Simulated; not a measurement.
# In2O3 (R-3c): C_In, q = +1

Aim: the structure, spin and electronic states of C_In in In2O3 (R-3c) with charge +1. The model is a cell of 80 host atoms with 1 In taken out and 1 C put in.

Main program and level: unnamed code; plane-wave PAW DFT, r2SCAN; relaxation and single points of a defect supercell at fixed charge in a uniform background.

### 1. Starting point

The cell holds 80 atoms: 31 In, 1 C and 48 O. Its edges and angles: a = 11.607 Å, b = 11.607 Å, c = 11.607 Å, α = 56.7°, β = 56.7°, γ = 56.7°. It derives from In2O3 (space group R-3c). Nearest the centre at fractional (0.429, 0.429, 0.429): C2 at 0.00 Å, O50 at 2.13 Å, O28 at 2.13 Å, O19 at 2.13 Å, O27 at 2.26 Å, O16 at 2.26 Å, O45 at 2.26 Å, In1 at 3.12 Å. The cell carries charge +1.

Known beforehand: the electronic dielectric constant, (5.22, 5.22, 4.98), and the static one, (12.14, 12.14, 15.15), computed on the host (DFPT, PBEsol, on the r2SCAN cell), and a cell off the functional's own equilibrium shifts the ionic part.

The cell's shortest repeat is 11.0 Å.

### 2. Relaxation, r2SCAN

Each atom starts 0.05 Å or so off its site in a random direction: a symmetric start keeps its symmetry, and would miss off-centre moves and Jahn–Teller distortions. Forces are taken at one point at (¼, ¼, ¼). The cell holds 1 electron fewer than the neutral one, with a uniform background that keeps it neutral on the whole.

The input, qp1.relax/input.yaml:

```yaml
crystal:
  lattice:
    - [5.50869548, 3.18044685, 9.70899349]
    - [-5.50869548, 3.18044685, 9.70899349]
    - [0.0, -6.36089361, 9.70899352]
  atoms:
    - { symbol: In, position: [0.32146711, 0.32146711, 0.32146711] }
    - { symbol: C, position: [0.42853289, 0.42853289, 0.42853289] }
    - { symbol: In, position: [0.17853289, 0.17853289, 0.17853289] }
    - { symbol: In, position: [0.07146711, 0.07146711, 0.07146711] }
    - { symbol: O, position: [0.02329444, 0.375, 0.22670556] }
    - { symbol: O, position: [0.375, 0.22670556, 0.02329444] }
    - { symbol: O, position: [0.22670556, 0.02329444, 0.375] }
    - { symbol: O, position: [0.47670556, 0.125, 0.27329444] }
    - { symbol: O, position: [0.27329444, 0.47670556, 0.125] }
    - { symbol: O, position: [0.125, 0.27329444, 0.47670556] }
    - { symbol: In, position: [0.32146711, 0.32146711, 0.82146711] }
    - { symbol: In, position: [0.42853289, 0.42853289, 0.92853289] }
    - { symbol: In, position: [0.17853289, 0.17853289, 0.67853289] }
    - { symbol: In, position: [0.07146711, 0.07146711, 0.57146711] }
    - { symbol: O, position: [0.02329444, 0.375, 0.72670556] }
    - { symbol: O, position: [0.375, 0.22670556, 0.52329444] }
    - { symbol: O, position: [0.22670556, 0.02329444, 0.875] }
    - { symbol: O, position: [0.47670556, 0.125, 0.77329444] }
    - { symbol: O, position: [0.27329444, 0.47670556, 0.625] }
    - { symbol: O, position: [0.125, 0.27329444, 0.97670556] }
    - { symbol: In, position: [0.32146711, 0.82146711, 0.32146711] }
    - { symbol: In, position: [0.42853289, 0.92853289, 0.42853289] }
    - { symbol: In, position: [0.17853289, 0.67853289, 0.17853289] }
    - { symbol: In, position: [0.07146711, 0.57146711, 0.07146711] }
    - { symbol: O, position: [0.02329444, 0.875, 0.22670556] }
    - { symbol: O, position: [0.375, 0.72670556, 0.02329444] }
    - { symbol: O, position: [0.22670556, 0.52329444, 0.375] }
    - { symbol: O, position: [0.47670556, 0.625, 0.27329444] }
    - { symbol: O, position: [0.27329444, 0.97670556, 0.125] }
    - { symbol: O, position: [0.125, 0.77329444, 0.47670556] }
    - { symbol: In, position: [0.32146711, 0.82146711, 0.82146711] }
    - { symbol: In, position: [0.42853289, 0.92853289, 0.92853289] }
    - { symbol: In, position: [0.17853289, 0.67853289, 0.67853289] }
    - { symbol: In, position: [0.07146711, 0.57146711, 0.57146711] }
    - { symbol: O, position: [0.02329444, 0.875, 0.72670556] }
    - { symbol: O, position: [0.375, 0.72670556, 0.52329444] }
    - { symbol: O, position: [0.22670556, 0.52329444, 0.875] }
    - { symbol: O, position: [0.47670556, 0.625, 0.77329444] }
    - { symbol: O, position: [0.27329444, 0.97670556, 0.625] }
    - { symbol: O, position: [0.125, 0.77329444, 0.97670556] }
    - { symbol: In, position: [0.82146711, 0.32146711, 0.32146711] }
    - { symbol: In, position: [0.92853289, 0.42853289, 0.42853289] }
    - { symbol: In, position: [0.67853289, 0.17853289, 0.17853289] }
    - { symbol: In, position: [0.57146711, 0.07146711, 0.07146711] }
    - { symbol: O, position: [0.52329444, 0.375, 0.22670556] }
    - { symbol: O, position: [0.875, 0.22670556, 0.02329444] }
    - { symbol: O, position: [0.72670556, 0.02329444, 0.375] }
    - { symbol: O, position: [0.97670556, 0.125, 0.27329444] }
    - { symbol: O, position: [0.77329444, 0.47670556, 0.125] }
    - { symbol: O, position: [0.625, 0.27329444, 0.47670556] }
    - { symbol: In, position: [0.82146711, 0.32146711, 0.82146711] }
    - { symbol: In, position: [0.92853289, 0.42853289, 0.92853289] }
    - { symbol: In, position: [0.67853289, 0.17853289, 0.67853289] }
    - { symbol: In, position: [0.57146711, 0.07146711, 0.57146711] }
    - { symbol: O, position: [0.52329444, 0.375, 0.72670556] }
    - { symbol: O, position: [0.875, 0.22670556, 0.52329444] }
    - { symbol: O, position: [0.72670556, 0.02329444, 0.875] }
    - { symbol: O, position: [0.97670556, 0.125, 0.77329444] }
    - { symbol: O, position: [0.77329444, 0.47670556, 0.625] }
    - { symbol: O, position: [0.625, 0.27329444, 0.97670556] }
    - { symbol: In, position: [0.82146711, 0.82146711, 0.32146711] }
    - { symbol: In, position: [0.92853289, 0.92853289, 0.42853289] }
    - { symbol: In, position: [0.67853289, 0.67853289, 0.17853289] }
    - { symbol: In, position: [0.57146711, 0.57146711, 0.07146711] }
    - { symbol: O, position: [0.52329444, 0.875, 0.22670556] }
    - { symbol: O, position: [0.875, 0.72670556, 0.02329444] }
    - { symbol: O, position: [0.72670556, 0.52329444, 0.375] }
    - { symbol: O, position: [0.97670556, 0.625, 0.27329444] }
    - { symbol: O, position: [0.77329444, 0.97670556, 0.125] }
    - { symbol: O, position: [0.625, 0.77329444, 0.47670556] }
    - { symbol: In, position: [0.82146711, 0.82146711, 0.82146711] }
    - { symbol: In, position: [0.92853289, 0.92853289, 0.92853289] }
    - { symbol: In, position: [0.67853289, 0.67853289, 0.67853289] }
    - { symbol: In, position: [0.57146711, 0.57146711, 0.57146711] }
    - { symbol: O, position: [0.52329444, 0.875, 0.72670556] }
    - { symbol: O, position: [0.875, 0.72670556, 0.52329444] }
    - { symbol: O, position: [0.72670556, 0.52329444, 0.875] }
    - { symbol: O, position: [0.97670556, 0.625, 0.77329444] }
    - { symbol: O, position: [0.77329444, 0.97670556, 0.625] }
    - { symbol: O, position: [0.625, 0.77329444, 0.97670556] }
  host:
    repeats: [2, 2, 2]
    atoms:
      - { symbol: In, position: [0.64293421, 0.64293421, 0.64293421] }
      - { symbol: In, position: [0.85706579, 0.85706579, 0.85706579] }
      # ... 8 more atoms of the perfect host
total_charge: 1
basis:
  ecutwfc: 500
  xc_grid: 2
hamiltonian:
  xc: r2scan
  pseudopotentials: { kind: paw, paw: { folder: soft_1 } }
kpoints:
  mp_grid: { grid: [1, 1, 1], shift: [0.25, 0.25, 0.25] }
scf:
  occupations: { method: fixed }
  max_iter: 80
output:
  forces: true
  charged_corrections:
    epsilon: [5.22, 5.22, 4.98]
    static_epsilon: [12.14, 12.14, 15.15]
    defect_position: [0.428533, 0.428533, 0.428533]
relax:
  f_tol: 0.02
  max_steps: 80
  random_displacement: { amplitude: 0.05, seed: 68 }
checkpoint:
  write: "../qp1.relax.run"
  compress: false
  write_wavefunctions: true
  write_every: 100000
```

The run is started by

```
$ dft run input.yaml --threads 4 --pin off --max-ram 15073MiB --backend cpu --events-out ev --progress --plain --runs-dir out
```

Numbers of over 12 decimals in the logs are rounded to 6 here.

The log of the run:

```text
[... repeated set-up lines and file paths are left out, and long positions are rounded to six places ...]
Engine: dft, aarch64-unknown-linux-gnu
Pseudopotentials: kind: paw
Pseudopotential: In, paw, valence charge 13, recommended cutoff 500 eV (meta_gga), soft_1/In.paw
Pseudopotential: C, paw, valence charge 4, recommended cutoff 500 eV (meta_gga), soft_1/C.paw
Pseudopotential: O, paw, valence charge 6, recommended cutoff 500 eV (meta_gga), soft_1/O.paw
Functional definition: r2SCAN
  parameter k0 = 0.174
  parameter k1 = 0.065
  parameter a1 = 4.9479
  exchange = r2scan_x(k0 = k0, k1 = k1, a1 = a1)
  correlation = r2scan_c
Crystal: 80 atoms, lattice volume = 1020.616 Å³
Basis set: ecut = 500 eV, 25859 PW (Γ), exchange–correlation on 180×180×180 points (8 copies of the dense FFT grid, shifted against one another)
Bands: 427, of which v1, the nominal top of the filled ones, is band 347 counted from 1 (346 counted from 0)
Symmetry: 1 space group operations
k-points: 1
Non-local potential: In, projectors of the file, l = 0: 2, l = 1: 2, l = 2: 2, l = 3: 1
Non-local potential: C, projectors of the file, l = 0: 2, l = 1: 2, l = 2: 1
Non-local potential: O, projectors of the file, l = 0: 2, l = 1: 2, l = 2: 1
PAW form: soft (Blöchl's): semilocal exchange-correlation on the pseudo side does not see the compensation charge
PAW frozen core: In, regenerated for the run's functional (the file was generated under x = pbe(κ = 0.804, μ = 0.219515), c = pbe(β = 0.066725))
PAW frozen core: C, regenerated for the run's functional (the file was generated under x = pbe(κ = 0.804, μ = 0.219515), c = pbe(β = 0.066725))
PAW frozen core: O, regenerated for the run's functional (the file was generated under x = pbe(κ = 0.804, μ = 0.219515), c = pbe(β = 0.066725))
PAW one-centre angular grid: In, 590 points (default); XC on 160 Gauss nodes
PAW one-centre angular grid: C, 302 points (default); XC on 219 of its mesh's 2255 points in the sphere
PAW one-centre angular grid: O, 302 points (default); XC on 160 Gauss nodes
Initial density: superposition of atomic densities (chi_scale 0.1, normalization cell, long waves kept (reshape's long-wave potential 0.41 eV rms))
Initial wavefunctions: pseudopotential atomic-orbital guess
Functional: x = r2scan, c = r2scan; τ floored in thin density (d = 2e-4 eV/Å³)
SCF iter   1: F=—  HF=-201542.066417 eV  |F-HF|=—  |Δ(HF+E_count)|=         —  Δρ=8.18e-2  dr2=7.47e1  dr2_τ=4.33e0  ethr=3.10e-3  ⟨swp⟩=5.0  Hψ=1231  notcnv=0  defer=78
preconditioner: auto → Resta (q_TF=auto, 2.558 Å⁻¹)  ε∞=4.0  [insulator: Δε(μ)=0.756 eV  Ē_g=17.651 eV  n_scr=294 (ndim 8)  ℏωp=30.6 eV  f_vac=0.000  ε∞_Penn≈4.0]
SCF iter   2: F=—  HF=-201529.225699 eV  |F-HF|=—  |Δ(HF+E_count)|=    1.28e1  Δρ=4.05e-2  dr2=1.13e1  dr2_τ=8.18e-1  ethr=3.10e-3  ⟨swp⟩=3.0  Hψ=811  notcnv=0  defer=78
SCF iter   3: F=—  HF=-201528.358833 eV  |F-HF|=—  |Δ(HF+E_count)|=   8.67e-1  Δρ=1.72e-2  dr2=3.16e0  dr2_τ=2.41e-1  ethr=1.63e-3  ⟨swp⟩=2.0  Hψ=768  notcnv=0  defer=75
SCF iter   4: F=—  HF=-201528.534361 eV  |F-HF|=—  |Δ(HF+E_count)|=   1.76e-1  Δρ=2.00e-2  dr2=4.47e0  dr2_τ=3.50e-1  ethr=4.55e-4  ⟨swp⟩=3.0  Hψ=814  notcnv=0  defer=78
SCF iter   5: F=—  HF=-201528.114772 eV  |F-HF|=—  |Δ(HF+E_count)|=   4.20e-1  Δρ=6.39e-3  dr2=4.67e-1  dr2_τ=3.53e-2  ethr=4.55e-4  ⟨swp⟩=2.0  Hψ=670  notcnv=0  defer=78
SCF iter   6: F=—  HF=-201528.081505 eV  |F-HF|=—  |Δ(HF+E_count)|=   3.33e-2  Δρ=3.09e-3  dr2=8.56e-2  dr2_τ=8.78e-3  ethr=6.73e-5  ⟨swp⟩=2.0  Hψ=658  notcnv=0  defer=78
SCF iter   7: F=—  HF=-201528.088770 eV  |F-HF|=—  |Δ(HF+E_count)|=   7.27e-3  Δρ=2.28e-3  dr2=5.92e-2  dr2_τ=4.82e-3  ethr=1.23e-5  ⟨swp⟩=2.0  Hψ=660  notcnv=0  defer=78
SCF iter   8: F=—  HF=-201528.087348 eV  |F-HF|=—  |Δ(HF+E_count)|=   1.42e-3  Δρ=8.28e-4  dr2=8.74e-3  dr2_τ=9.16e-4  ethr=8.53e-6  ⟨swp⟩=2.0  Hψ=438  notcnv=0  defer=78
SCF iter   9: F=—  HF=-201528.089198 eV  |F-HF|=—  |Δ(HF+E_count)|=   1.85e-3  Δρ=3.88e-4  dr2=1.79e-3  dr2_τ=1.02e-4  ethr=1.26e-6  ⟨swp⟩=2.0  Hψ=459  notcnv=0  defer=78
SCF iter  10: F=—  HF=-201528.089353 eV  |F-HF|=—  |Δ(HF+E_count)|=   1.55e-4  Δρ=2.39e-4  dr2=6.33e-4  dr2_τ=3.42e-5  ethr=2.59e-7  ⟨swp⟩=2.0  Hψ=655  notcnv=0  defer=78
SCF iter  11: F=—  HF=-201528.089366 eV  |F-HF|=—  |Δ(HF+E_count)|=   1.34e-5  Δρ=1.17e-4  dr2=1.36e-4  dr2_τ=1.24e-5  ethr=9.12e-8  ⟨swp⟩=2.0  Hψ=664  notcnv=0  defer=78
SCF iter  12: F=—  HF=-201528.089366 eV  |F-HF|=—  |Δ(HF+E_count)|=   3.95e-7  Δρ=5.21e-5  dr2=2.79e-5  dr2_τ=2.73e-6  ethr=1.97e-8  ⟨swp⟩=2.0  Hψ=666  notcnv=0  defer=78
SCF iter  13: F=-201528.089361 eV  HF=-201528.089366 eV  |F-HF|=4.35e-6  |Δ(HF+E_count)|=   6.03e-8  Δρ=2.64e-5  dr2=7.34e-6  dr2_τ=6.50e-7  ethr=1.44e-9  ⟨swp⟩=3.0  Hψ=1119  notcnv=0
SCF 1 converged in 13 iterations: F = -201528.089361 eV  dr2 = 7.34e-6
  greatest PAW one-centre occupation: 0.990 electrons in one spin orbital (limit 2), on the In atom at site 51 (counted from 0), in its partial waves of l = 2
relax step   1: F+E_penalty+E_count = -201528.08936118 eV  Δ(F+E_penalty+E_count) = +0.000e0 eV  max|allowed force component| = 2.067e0 eV/Å  Δτ_max = 0.0000 Å  (13 SCF iters, dr2 threshold 1.00e-5 eV, accepted)
[... the SCF cycles and remarks between the steps are left out from here to the last step ...]
relax step   2: F+E_penalty+E_count = -201530.45676957 eV  Δ(F+E_penalty+E_count) = -2.367e0 eV  max|allowed force component| = 2.102e0 eV/Å  Δτ_max = 0.1949 Å  (8 SCF iters, dr2 threshold 1.00e-4 eV, accepted)
relax step   3: F+E_penalty+E_count = -201532.30378704 eV  Δ(F+E_penalty+E_count) = -1.847e0 eV  max|allowed force component| = 3.007e0 eV/Å  Δτ_max = 0.1939 Å  (7 SCF iters, dr2 threshold 1.00e-4 eV, accepted)
relax step   4: F+E_penalty+E_count = -201534.65787427 eV  Δ(F+E_penalty+E_count) = -2.354e0 eV  max|allowed force component| = 5.077e0 eV/Å  Δτ_max = 0.1965 Å  (7 SCF iters, dr2 threshold 1.00e-4 eV, accepted)
relax step   5: F+E_penalty+E_count = -201536.81081565 eV  Δ(F+E_penalty+E_count) = -2.153e0 eV  max|allowed force component| = 5.162e0 eV/Å  Δτ_max = 0.1948 Å  (7 SCF iters, dr2 threshold 1.00e-4 eV, accepted)
relax step   6: F+E_penalty+E_count = -201538.35851043 eV  Δ(F+E_penalty+E_count) = -1.548e0 eV  max|allowed force component| = 2.713e0 eV/Å  Δτ_max = 0.1957 Å  (6 SCF iters, dr2 threshold 1.00e-4 eV, accepted)
relax step   7: F+E_penalty+E_count = -201539.33867525 eV  Δ(F+E_penalty+E_count) = -9.802e-1 eV  max|allowed force component| = 1.191e0 eV/Å  Δτ_max = 0.2000 Å  (7 SCF iters, dr2 threshold 1.00e-4 eV, accepted)
relax step   8: F+E_penalty+E_count = -201539.42713074 eV  Δ(F+E_penalty+E_count) = -8.846e-2 eV  max|allowed force component| = 4.229e-1 eV/Å  Δτ_max = 0.1880 Å  (7 SCF iters, dr2 threshold 1.00e-4 eV, accepted)
relax step   9: F+E_penalty+E_count = -201539.52563332 eV  Δ(F+E_penalty+E_count) = -9.850e-2 eV  max|allowed force component| = 9.769e-2 eV/Å  Δτ_max = 0.1116 Å  (6 SCF iters, dr2 threshold 2.26e-5 eV, accepted)
relax step  10: F+E_penalty+E_count = -201539.52757099 eV  Δ(F+E_penalty+E_count) = -1.938e-3 eV  max|allowed force component| = 2.874e-2 eV/Å  Δτ_max = 0.0146 Å  (6 SCF iters, dr2 threshold 5.96e-7 eV, accepted)
SCF iter   1: F=—  HF=-201539.525441 eV  |F-HF|=—  |Δ(HF+E_count)|=         —  Δρ=3.45e-4  dr2=7.05e-4  dr2_τ=4.87e-3  ethr=8.58e-7  ⟨swp⟩=5.0  Hψ=955  notcnv=0  defer=78
SCF iter   2: F=—  HF=-201539.526265 eV  |F-HF|=—  |Δ(HF+E_count)|=   8.24e-4  Δρ=1.45e-4  dr2=1.04e-4  dr2_τ=1.07e-5  ethr=1.02e-7  ⟨swp⟩=2.0  Hψ=810  notcnv=0  defer=78
SCF iter   3: F=—  HF=-201539.526286 eV  |F-HF|=—  |Δ(HF+E_count)|=   2.14e-5  Δρ=4.70e-5  dr2=1.65e-5  dr2_τ=1.65e-6  ethr=1.50e-8  ⟨swp⟩=2.0  Hψ=702  notcnv=0  defer=72
SCF iter   4: F=—  HF=-201539.527824 eV  |F-HF|=—  |Δ(HF+E_count)|=   1.54e-3  Δρ=2.60e-5  dr2=5.85e-6  dr2_τ=7.07e-7  ethr=2.38e-9  ⟨swp⟩=3.0  Hψ=705  notcnv=0  defer=72
SCF iter   5: F=—  HF=-201539.527823 eV  |F-HF|=—  |Δ(HF+E_count)|=   6.71e-7  Δρ=5.84e-6  dr2=3.98e-7  dr2_τ=3.27e-8  ethr=8.42e-10  ⟨swp⟩=2.0  Hψ=702  notcnv=0  defer=72
SCF iter   6: F=-201539.527823 eV  HF=-201539.527823 eV  |F-HF|=2.32e-8  |Δ(HF+E_count)|=   4.99e-8  Δρ=3.05e-6  dr2=7.78e-8  dr2_τ=9.40e-9  ethr=1.44e-11  ⟨swp⟩=5.0  Hψ=1475  notcnv=0
SCF 11 converged in 6 iterations: F = -201539.527823 eV  dr2 = 7.78e-8
relax step  11: F+E_penalty+E_count = -201539.52782302 eV  Δ(F+E_penalty+E_count) = -2.520e-4 eV  max|allowed force component| = 1.059e-2 eV/Å  Δτ_max = 0.0041 Å  (6 SCF iters, accepted)
NSCF: frozen V_eff on 1 k-points
the band table was solved once a step of the walk had ended and its energy, with any forces and stress, was formed, with the checks that follow a solve (1668 applications of the Hamiltonian). They found nothing against the state; [...]
iter 1 solved again at ethr=1.12e-11 eV; its pass at ethr=3.10e-3 eV (dr2=7.78e-8 eV) is discarded
SCF iter   1: F=—  HF=-201539.527823 eV  |F-HF|=—  |Δ(HF+E_count)|=         —  Δρ=3.05e-6  dr2=7.78e-8  dr2_τ=9.40e-9  ethr=1.12e-11  ⟨swp⟩=1.0  Hψ=1188  notcnv=0
SCF iter   2: F=-201539.527823 eV  HF=-201539.527823 eV  |F-HF|=5.53e-9  |Δ(HF+E_count)|=   5.38e-9  Δρ=1.25e-6  dr2=1.48e-8  dr2_τ=2.12e-9  ethr=1.12e-11  ⟨swp⟩=4.0  Hψ=1183  notcnv=0
SCF 12 converged in 2 iterations: F = -201539.527823 eV  dr2 = 1.48e-8
NSCF: frozen V_eff on 1 k-points
the band table was solved once a step of the walk had ended and its energy, with any forces and stress, was formed, with the checks that follow a solve (1178 applications of the Hamiltonian). They found nothing against the state; [...]
SCF converged after 2 iterations
Free energy (F): -201539.527823 eV
Harris-Foulkes:  -201539.527823 eV  (|F-HF|=5.53e-9)
Internal energy: -201539.527823 eV  (E = F + TS)
E sigma→0 (E₀):  -201539.527823 eV
Fermi energy:    8.544599 eV
--- Per-component energies (eV) ---
  E_band       = -404.890599
  E_kinetic    = 15048.726494
  E_local      = -45049.797107  (includes V_loc(G=0)·N_el)
  E_nonlocal   = 12749.346935
  E_hartree    = 17715.225972
  E_xc         = -7463.436468
  E_vxc        = -7798.620419  (∫ρ·V_xc dr)
  E_paw        = -139475.186713  (= ΣΔE_a)
  E_vpaw       = -11288.572595  (= ΣTr[D̂ρ^β])
  E_aug_tail   = 0.009890  (compensation charges beyond the density's cutoff)
  E_vtau       = 503.564551  (kinetic-family band-sum trace: ∫τ·v_τ [+ j·A + Jᵃ·Aᵃ] dr)
  E_ewald      = -55092.790915
  E_core_change = 28.374089  (= ΣΔE_core)
  E_smearing   = -0.000000  (= −TS)
  E_closure    = 0.000000  (closes the sum)
  E_deformation_potential = 17.394234  (in the stress; not in F)
  Σ components = -201539.527823   (vs F -201539.527823, Δ=0.00e0)
--- Forces (eV/Å), atoms counted from 1 ---
  atom   1  In    -0.00027103    -0.00120250     0.00446669
  atom   2  C      0.00227553    -0.00299192     0.00196182
  [... 13 atoms left out ...]
  atom  16  O     -0.00048536    -0.00091934    -0.00143424
  [... 2 atoms left out ...]
  atom  19  O     -0.00593343    -0.00849062    -0.00106140
  [... 7 atoms left out ...]
  atom  27  O     -0.00093862     0.00004313    -0.00168084
  atom  28  O     -0.00527990     0.01066494    -0.00149672
  [... 5 atoms left out ...]
  atom  34  In     0.00030706    -0.00001383     0.00020249
  [... 10 atoms left out ...]
  atom  45  O      0.00183016    -0.00005835    -0.00091561
  [... 4 atoms left out ...]
  atom  50  O      0.00951024    -0.00030960    -0.00113260
  [... 13 atoms left out ...]
  atom  64  In    -0.00035447     0.00153380     0.00039576
  [... 16 atoms left out ...]
  max |Σ_I F_I| component: 1.42e-4 eV/Å
--- Charged-cell corrections in eV (Makov–Payne, q = +1.000 e, ε = [12.140, 12.140, 15.150]) ---
  F (periodic)     = -201539.527823  (uncorrected; the corrections below are reported, never added to it)
  E_corr1          = +0.158000  (monopole, q²α_M/2ε̄L, of the cell on which ε is isotropic)
  F Makov-Payne    = -201539.369823  (F + E_corr1; no measured alignment; for a localised charge, not one spread in a band: unchecked)
  no potential alignment in this run, which stands beside a crystal: run the host's input off dft write-host-input, and read the two finished runs by dft place-levels (neither reads a slab, a wire or a sheet, whose cell leaves a vacuum)
--- Band table (eV) ---
  k-point 0: bands = ["-14.5986", "-11.5307", "-11.5296", "-10.2025", [... 419 left out ...] "19.4591", "19.5019", "19.5729", "19.6610"]
--- Relaxed structure (11 steps of the walk, 11 accepted, 0 SCFs on fresh bases) ---
  F+E_penalty+E_count = -201539.52782302 eV   max|allowed force component| = 1.059e-2 eV/Å
  atoms:
    - { symbol: In, position: [0.327336, 0.327593, 0.326450] }
    - { symbol: C, position: [0.459574, 0.459864, 0.458678] }
    [... 13 atoms left out ...]
    - { symbol: O, position: [0.370785, 0.208828, 0.527372] }
    [... 2 atoms left out ...]
    - { symbol: O, position: [0.339810, 0.465108, 0.574734] }
    [... 7 atoms left out ...]
    - { symbol: O, position: [0.208631, 0.528516, 0.369891] }
    - { symbol: O, position: [0.464833, 0.575911, 0.338916] }
    [... 5 atoms left out ...]
    - { symbol: In, position: [0.074699, 0.573420, 0.559043] }
    [... 10 atoms left out ...]
    - { symbol: O, position: [0.528247, 0.371047, 0.207685] }
    [... 4 atoms left out ...]
    - { symbol: O, position: [0.575624, 0.340085, 0.463936] }
    [... 13 atoms left out ...]
    - { symbol: In, position: [0.573155, 0.560188, 0.073824] }
    [... 16 atoms left out ...]
```

Wall time 8.6 min (4 threads of Arm Neoverse V1, shared host); peak memory 3.7 GiB.

(Continued in part 2 of 2.)

[Logs are printed without paths, hosts, clocks, repeated set-up lines and the standing remarks that a program may print on its own settings, such as how far it seeks lower states.]

[Hosts, paths, dates, database ids (printed as entryN), source tags and the programs' standing remarks are cut or masked in the printed files.]

[A defect's name tells the site on which it was built; relaxed atoms can leave that site.]

[For some hosts the program warned that the k-mesh of the response run may be too coarse for force constants and the static dielectric constant; such warnings are not shown here.]
